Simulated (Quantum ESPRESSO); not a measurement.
# Projected density of states of magnetic MnCoO3, part 2 of 2

Where do the states of the two spins of MnCoO3 lie?

Quantum ESPRESSO 7.5; LDA with U = 3.5 eV on Co d and U = 4 eV on Mn d (ortho-atomic projectors); plane waves with GBRV 1.5 LDA potentials, no spin-orbit coupling.

So far, absolute magnetization (μB): step 2 (ground-state run) 12.3.

## Step 3: Post-processing

Level of this step: LDA with U = 3.5 eV on Co d and U = 4 eV on Mn d (ortho-atomic projectors); plane waves with GBRV 1.5 LDA potentials, no spin-orbit coupling, projections on orthogonalised atomic orbitals (Quantum ESPRESSO).

Input file projwfc.in:

```
&PROJWFC
  prefix = 'pwscf'
  outdir = './tmp'
  filpdos = 'pdos'
  ngauss = 0
  degauss = 0.01
  DeltaE = 0.05
  Emin = 2.44
  Emax = 16.44
/
```

Command:

```console
$ OMP_NUM_THREADS=1 mpirun -n 4 projwfc.x -nk 4 -in projwfc.in > projwfc.out
```

The program printed:

```text
[banner, memory and clock lines left out]
Program PROJWFC v.7.5 starts

     [... lines left out ...]
     IMPORTANT: XC functional enforced from input :
     Exchange-correlation= PZ
                           (   1   1   0   0   0   0   0)
     Any further DFT definition will be discarded
     Please, verify this is what you really want

     G-vector sticks info

     Check: negative core charge=   -0.000043

     Gaussian broadening (read from input): ngauss,degauss=   0    0.010000

     Calling projwave ....

  Problem Sizes
  natomwfc =           76
  nbnd     =           68
  nkstot   =           80
  npwx     =         2808
  nkb      =          150

     Atomic states used for projection
     (read from pseudopotential files):

     state #   1: atom   1 (Mn1), wfc  1 (l=0 m= 1)
     state #   2: atom   1 (Mn1), wfc  2 (l=1 m= 1)
     state #   3: atom   1 (Mn1), wfc  2 (l=1 m= 2)
     state #   4: atom   1 (Mn1), wfc  2 (l=1 m= 3)
     state #   5: atom   1 (Mn1), wfc  3 (l=0 m= 1)
     state #   6: atom   1 (Mn1), wfc  4 (l=2 m= 1)
     state #   7: atom   1 (Mn1), wfc  4 (l=2 m= 2)
     state #   8: atom   1 (Mn1), wfc  4 (l=2 m= 3)
     state #   9: atom   1 (Mn1), wfc  4 (l=2 m= 4)
     state #  10: atom   1 (Mn1), wfc  4 (l=2 m= 5)
     state #  11: atom   1 (Mn1), wfc  5 (l=1 m= 1)
     state #  12: atom   1 (Mn1), wfc  5 (l=1 m= 2)
     state #  13: atom   1 (Mn1), wfc  5 (l=1 m= 3)
     state #  14: atom   2 (Mn2), wfc  1 (l=0 m= 1)
     state #  15: atom   2 (Mn2), wfc  2 (l=1 m= 1)
     state #  16: atom   2 (Mn2), wfc  2 (l=1 m= 2)
     state #  17: atom   2 (Mn2), wfc  2 (l=1 m= 3)
     state #  18: atom   2 (Mn2), wfc  3 (l=0 m= 1)
     state #  19: atom   2 (Mn2), wfc  4 (l=2 m= 1)
     state #  20: atom   2 (Mn2), wfc  4 (l=2 m= 2)
     state #  21: atom   2 (Mn2), wfc  4 (l=2 m= 3)
     state #  22: atom   2 (Mn2), wfc  4 (l=2 m= 4)
     state #  23: atom   2 (Mn2), wfc  4 (l=2 m= 5)
     state #  24: atom   2 (Mn2), wfc  5 (l=1 m= 1)
     state #  25: atom   2 (Mn2), wfc  5 (l=1 m= 2)
     state #  26: atom   2 (Mn2), wfc  5 (l=1 m= 3)
     state #  27: atom   3 (Co1), wfc  1 (l=0 m= 1)
     state #  28: atom   3 (Co1), wfc  2 (l=1 m= 1)
     state #  29: atom   3 (Co1), wfc  2 (l=1 m= 2)
     state #  30: atom   3 (Co1), wfc  2 (l=1 m= 3)
     state #  31: atom   3 (Co1), wfc  3 (l=2 m= 1)
     state #  32: atom   3 (Co1), wfc  3 (l=2 m= 2)
     state #  33: atom   3 (Co1), wfc  3 (l=2 m= 3)
     state #  34: atom   3 (Co1), wfc  3 (l=2 m= 4)
     state #  35: atom   3 (Co1), wfc  3 (l=2 m= 5)
     state #  36: atom   3 (Co1), wfc  4 (l=0 m= 1)
     state #  37: atom   3 (Co1), wfc  5 (l=1 m= 1)
     state #  38: atom   3 (Co1), wfc  5 (l=1 m= 2)
     state #  39: atom   3 (Co1), wfc  5 (l=1 m= 3)
     state #  40: atom   4 (Co2), wfc  1 (l=0 m= 1)
     state #  41: atom   4 (Co2), wfc  2 (l=1 m= 1)
     state #  42: atom   4 (Co2), wfc  2 (l=1 m= 2)
     state #  43: atom   4 (Co2), wfc  2 (l=1 m= 3)
     state #  44: atom   4 (Co2), wfc  3 (l=2 m= 1)
     state #  45: atom   4 (Co2), wfc  3 (l=2 m= 2)
     state #  46: atom   4 (Co2), wfc  3 (l=2 m= 3)
     state #  47: atom   4 (Co2), wfc  3 (l=2 m= 4)
     state #  48: atom   4 (Co2), wfc  3 (l=2 m= 5)
     state #  49: atom   4 (Co2), wfc  4 (l=0 m= 1)
     state #  50: atom   4 (Co2), wfc  5 (l=1 m= 1)
     state #  51: atom   4 (Co2), wfc  5 (l=1 m= 2)
     state #  52: atom   4 (Co2), wfc  5 (l=1 m= 3)
     state #  53: atom   5 (O  ), wfc  1 (l=0 m= 1)
     state #  54: atom   5 (O  ), wfc  2 (l=1 m= 1)
     state #  55: atom   5 (O  ), wfc  2 (l=1 m= 2)
     state #  56: atom   5 (O  ), wfc  2 (l=1 m= 3)
     state #  57: atom   6 (O  ), wfc  1 (l=0 m= 1)
     state #  58: atom   6 (O  ), wfc  2 (l=1 m= 1)
     state #  59: atom   6 (O  ), wfc  2 (l=1 m= 2)
     state #  60: atom   6 (O  ), wfc  2 (l=1 m= 3)
     state #  61: atom   7 (O  ), wfc  1 (l=0 m= 1)
     state #  62: atom   7 (O  ), wfc  2 (l=1 m= 1)
     state #  63: atom   7 (O  ), wfc  2 (l=1 m= 2)
     state #  64: atom   7 (O  ), wfc  2 (l=1 m= 3)
     state #  65: atom   8 (O  ), wfc  1 (l=0 m= 1)
     state #  66: atom   8 (O  ), wfc  2 (l=1 m= 1)
     state #  67: atom   8 (O  ), wfc  2 (l=1 m= 2)
     state #  68: atom   8 (O  ), wfc  2 (l=1 m= 3)
     state #  69: atom   9 (O  ), wfc  1 (l=0 m= 1)
     state #  70: atom   9 (O  ), wfc  2 (l=1 m= 1)
     state #  71: atom   9 (O  ), wfc  2 (l=1 m= 2)
     state #  72: atom   9 (O  ), wfc  2 (l=1 m= 3)
     state #  73: atom  10 (O  ), wfc  1 (l=0 m= 1)
     state #  74: atom  10 (O  ), wfc  2 (l=1 m= 1)
     state #  75: atom  10 (O  ), wfc  2 (l=1 m= 2)
     state #  76: atom  10 (O  ), wfc  2 (l=1 m= 3)

 [... projections of the bands left out ...]

Lowdin Charges:

     Atom #   1: total charge =  14.4805, s =  2.3588, p =  7.0511, d =  5.0706,
                 spin up      =   8.8416, s =  1.1853,
                 spin up      =   8.8416, p =  3.5366, pz=  1.1790, px=  1.1788, py=  1.1788,
                 spin up      =   8.8416, d =  4.1197, dz2=  0.9931, dxz=  0.7146, dyz=  0.7146, dx2-y2=  0.8487, dxy=  0.8487,
                 spin down    =   5.6389, s =  1.1735,
                 spin down    =   5.6389, p =  3.5145, pz=  1.1702, px=  1.1721, py=  1.1721,
                 spin down    =   5.6389, d =  0.9509, dz2=  0.1083, dxz=  0.2406, dyz=  0.2406, dx2-y2=  0.1807, dxy=  0.1807,
                 polarization =   3.2027, s =  0.0118, p =  0.0220, d =  3.1688,
     Atom #   2: total charge =  14.4806, s =  2.3588, p =  7.0511, d =  5.0706,
                 spin up      =   5.6389, s =  1.1735,
                 spin up      =   5.6389, p =  3.5145, pz=  1.1702, px=  1.1721, py=  1.1721,
                 spin up      =   5.6389, d =  0.9509, dz2=  0.1083, dxz=  0.2406, dyz=  0.2406, dx2-y2=  0.1807, dxy=  0.1807,
                 spin down    =   8.8416, s =  1.1853,
                 spin down    =   8.8416, p =  3.5366, pz=  1.1790, px=  1.1788, py=  1.1788,
                 spin down    =   8.8416, d =  4.1197, dz2=  0.9931, dxz=  0.7146, dyz=  0.7146, dx2-y2=  0.8487, dxy=  0.8487,
                 polarization =  -3.2027, s = -0.0118, p = -0.0220, d = -3.1688,
     Atom #   3: total charge =  16.5715, s =  2.3656, p =  6.9682, d =  7.2377,
                 spin up      =   6.9632, s =  1.1768,
                 spin up      =   6.9632, p =  3.4720, pz=  1.1559, px=  1.1581, py=  1.1581,
                 spin up      =   6.9632, d =  2.3144, dz2=  0.0624, dxz=  0.5495, dyz=  0.5495, dx2-y2=  0.5765, dxy=  0.5765,
                 spin down    =   9.6082, s =  1.1887,
                 spin down    =   9.6082, p =  3.4962, pz=  1.1644, px=  1.1659, py=  1.1659,
                 spin down    =   9.6082, d =  4.9233, dz2=  0.9916, dxz=  0.9839, dyz=  0.9839, dx2-y2=  0.9819, dxy=  0.9819,
                 polarization =  -2.6450, s = -0.0119, p = -0.0242, d = -2.6089,
     Atom #   4: total charge =  16.5715, s =  2.3656, p =  6.9682, d =  7.2377,
                 spin up      =   9.6082, s =  1.1887,
                 spin up      =   9.6082, p =  3.4962, pz=  1.1644, px=  1.1659, py=  1.1659,
                 spin up      =   9.6082, d =  4.9233, dz2=  0.9916, dxz=  0.9839, dyz=  0.9839, dx2-y2=  0.9819, dxy=  0.9819,
                 spin down    =   6.9632, s =  1.1768,
                 spin down    =   6.9632, p =  3.4720, pz=  1.1559, px=  1.1581, py=  1.1581,
                 spin down    =   6.9632, d =  2.3144, dz2=  0.0624, dxz=  0.5495, dyz=  0.5495, dx2-y2=  0.5765, dxy=  0.5765,
                 polarization =   2.6450, s =  0.0119, p =  0.0242, d =  2.6089,
     Atom #   5: total charge =   6.2933, s =  1.5883, p =  4.7051, d =  0.0000,
                 spin up      =   3.1486, s =  0.7951,
                 spin up      =   3.1486, p =  2.3534, pz=  0.7702, px=  0.7533, py=  0.8299,
                 spin up      =   3.1486, d =  0.0000, dz2=  0.0000, dxz=  0.0000, dyz=  0.0000, dx2-y2=  0.0000, dxy=  0.0000,
                 spin down    =   3.1448, s =  0.7931,
                 spin down    =   3.1448, p =  2.3516, pz=  0.8025, px=  0.7682, py=  0.7809,
                 spin down    =   3.1448, d =  0.0000, dz2=  0.0000, dxz=  0.0000, dyz=  0.0000, dx2-y2=  0.0000, dxy=  0.0000,
                 polarization =   0.0038, s =  0.0020, p =  0.0018, d =  0.0000,
     Atom #   6: total charge =   6.2933, s =  1.5883, p =  4.7051, d =  0.0000,
                 spin up      =   3.1486, s =  0.7951,
                 spin up      =   3.1486, p =  2.3534, pz=  0.7702, px=  0.8233, py=  0.7599,
                 spin up      =   3.1486, d =  0.0000, dz2=  0.0000, dxz=  0.0000, dyz=  0.0000, dx2-y2=  0.0000, dxy=  0.0000,
                 spin down    =   3.1448, s =  0.7931,
                 spin down    =   3.1448, p =  2.3516, pz=  0.8025, px=  0.8051, py=  0.7441,
                 spin down    =   3.1448, d =  0.0000, dz2=  0.0000, dxz=  0.0000, dyz=  0.0000, dx2-y2=  0.0000, dxy=  0.0000,
                 polarization =   0.0038, s =  0.0020, p =  0.0018, d =  0.0000,
     Atom #   7: total charge =   6.2933, s =  1.5883, p =  4.7051, d =  0.0000,
                 spin up      =   3.1486, s =  0.7951,
                 spin up      =   3.1486, p =  2.3534, pz=  0.7702, px=  0.7982, py=  0.7850,
                 spin up      =   3.1486, d =  0.0000, dz2=  0.0000, dxz=  0.0000, dyz=  0.0000, dx2-y2=  0.0000, dxy=  0.0000,
                 spin down    =   3.1448, s =  0.7931,
                 spin down    =   3.1448, p =  2.3516, pz=  0.8025, px=  0.7504, py=  0.7987,
                 spin down    =   3.1448, d =  0.0000, dz2=  0.0000, dxz=  0.0000, dyz=  0.0000, dx2-y2=  0.0000, dxy=  0.0000,
                 polarization =   0.0038, s =  0.0020, p =  0.0018, d =  0.0000,
     Atom #   8: total charge =   6.2933, s =  1.5883, p =  4.7051, d =  0.0000,
                 spin up      =   3.1448, s =  0.7931,
                 spin up      =   3.1448, p =  2.3517, pz=  0.8025, px=  0.7682, py=  0.7809,
                 spin up      =   3.1448, d =  0.0000, dz2=  0.0000, dxz=  0.0000, dyz=  0.0000, dx2-y2=  0.0000, dxy=  0.0000,
                 spin down    =   3.1486, s =  0.7951,
                 spin down    =   3.1486, p =  2.3534, pz=  0.7702, px=  0.7533, py=  0.8299,
                 spin down    =   3.1486, d =  0.0000, dz2=  0.0000, dxz=  0.0000, dyz=  0.0000, dx2-y2=  0.0000, dxy=  0.0000,
                 polarization =  -0.0038, s = -0.0020, p = -0.0018, d =  0.0000,
     Atom #   9: total charge =   6.2933, s =  1.5883, p =  4.7051, d =  0.0000,
                 spin up      =   3.1448, s =  0.7931,
                 spin up      =   3.1448, p =  2.3517, pz=  0.8025, px=  0.7504, py=  0.7987,
                 spin up      =   3.1448, d =  0.0000, dz2=  0.0000, dxz=  0.0000, dyz=  0.0000, dx2-y2=  0.0000, dxy=  0.0000,
                 spin down    =   3.1486, s =  0.7951,
                 spin down    =   3.1486, p =  2.3534, pz=  0.7702, px=  0.7982, py=  0.7850,
                 spin down    =   3.1486, d =  0.0000, dz2=  0.0000, dxz=  0.0000, dyz=  0.0000, dx2-y2=  0.0000, dxy=  0.0000,
                 polarization =  -0.0038, s = -0.0020, p = -0.0018, d =  0.0000,
     Atom #  10: total charge =   6.2933,
```

It took 3.8 s on 4 MPI ranks of Arm Neoverse V2, shared host; peak memory 0.33 GiB; 16 s of CPU time.

The density of states has structure finer than the step of the table below, so its rows give means over 0.5 eV, whole bins alone (the curve runs from -9.00 to 5.05 eV). Peaks (eV: height): up -4.35: 5.31, -3.45: 5.69, -1.40: 5.29, 2.15: 6.32; down -4.35: 5.31, -3.45: 5.69, -1.40: 5.29, 2.15: 6.32; Mn1 d up -7.45: 1.39, -6.45: 1.11, -3.40: 0.783, 0.85: 1.79; Mn1 d down 2.20: 4.43, 2.75: 1.5, 3.50: 1.97; Mn2 d up 2.20: 4.43, 2.75: 1.5, 3.50: 1.97.

Gaussian broadening of 0.136 eV on the SCF mesh. Density of states against energy, zero at the Fermi level; means over each step; 7 of 9 lines; values in states/eV/cell:

```
energy (eV)       up     down  Mn1 d up  Mn1 d down  Mn2 d up  Mn2 d down  Co3 d up
       -8.5   1.6e-4   1.6e-4    3.8e-5           0         0      3.8e-5         0
       -8.0    0.785    0.785     0.235      0.0168    0.0168       0.235   0.00665
       -7.5     3.68     3.68      1.23      0.0725    0.0725        1.23    0.0430
       -7.0     3.46     3.46     0.863      0.0871    0.0872       0.863    0.0499
       -6.5     4.49     4.49     0.982       0.113     0.113       0.982    0.0677
       -6.0     3.89     3.89     0.588       0.132     0.132       0.588    0.0698
       -5.5     3.65     3.65     0.472       0.237     0.237       0.472    0.0784
       -5.0     3.30     3.30     0.486       0.204     0.204       0.486    0.0753
       -4.5     4.55     4.55     0.595       0.179     0.179       0.595     0.145
       -4.0     4.59     4.59     0.612       0.140     0.140       0.612     0.199
       -3.5     5.09     5.09     0.664       0.119     0.119       0.664     0.269
       -3.0     5.07     5.07     0.529       0.127     0.127       0.529     0.311
       -2.5     3.25     3.25     0.251      0.0848    0.0848       0.251     0.217
       -2.0     2.22     2.22     0.168      0.0438    0.0438       0.168     0.149
       -1.5     3.98     3.98     0.186       0.126     0.126       0.186      1.30
       -1.0     3.51     3.51     0.144      0.0611    0.0611       0.144      1.47
       -0.5    0.466    0.466    0.0224     0.00590   0.00590      0.0224     0.124
        0.0        0        0         0           0         0           0         0
        0.5    0.748    0.748     0.295      0.0533    0.0533       0.295    0.0606
        1.0     3.19     3.19      1.19       0.274     0.274        1.19     0.234
        1.5     1.85     1.85    0.0608       0.445     0.445      0.0608      1.13
        2.0     4.96     4.96    0.0844        2.99      2.99      0.0844      1.22
        2.5     2.84     2.84    0.0450        1.37      1.37      0.0450     0.887
        3.0     2.52     2.52    0.0223       0.714     0.714      0.0223      1.23
        3.5     2.80     2.80   0.00800        1.58      1.58     0.00800     0.305
        4.0     1.10     1.10   0.00277       0.548     0.548     0.00277     0.190
        4.5  0.00956  0.00956         0      6.7e-5    6.7e-5           0    5.1e-5
```

## Step 4: Outcome

```json
{
 "state": "antiferromagnetic",
 "largest moment in a sphere": "2.75 μB"
}
```

What this shows: Distinct peaks of the density of states (up) stand at -4.35, -3.45, -1.40, 2.15 and 2.75 eV; the one at 2.15 eV is strongest. These are Kohn–Sham states without spin–orbit coupling, on the mesh of the self-consistent run. The moments are opposed on like sites, so the totals of the two spins are equal and the projections on single atoms show the splitting.

[Logs and program files are shortened in this print: banners, set-up blocks, solver, clock and traceback lines can be left out without a mark of their own.]

[Logs are printed without paths, hosts, clocks, repeated set-up lines and the standing remarks that a program may print on its own settings, such as how far it seeks lower states.]

[Hosts, paths, dates, database ids (printed as entryN), source tags and the programs' standing remarks are cut or masked in the printed files.]

[Where a cell is said to come from a database of computed structures, the database is the Materials Project.]
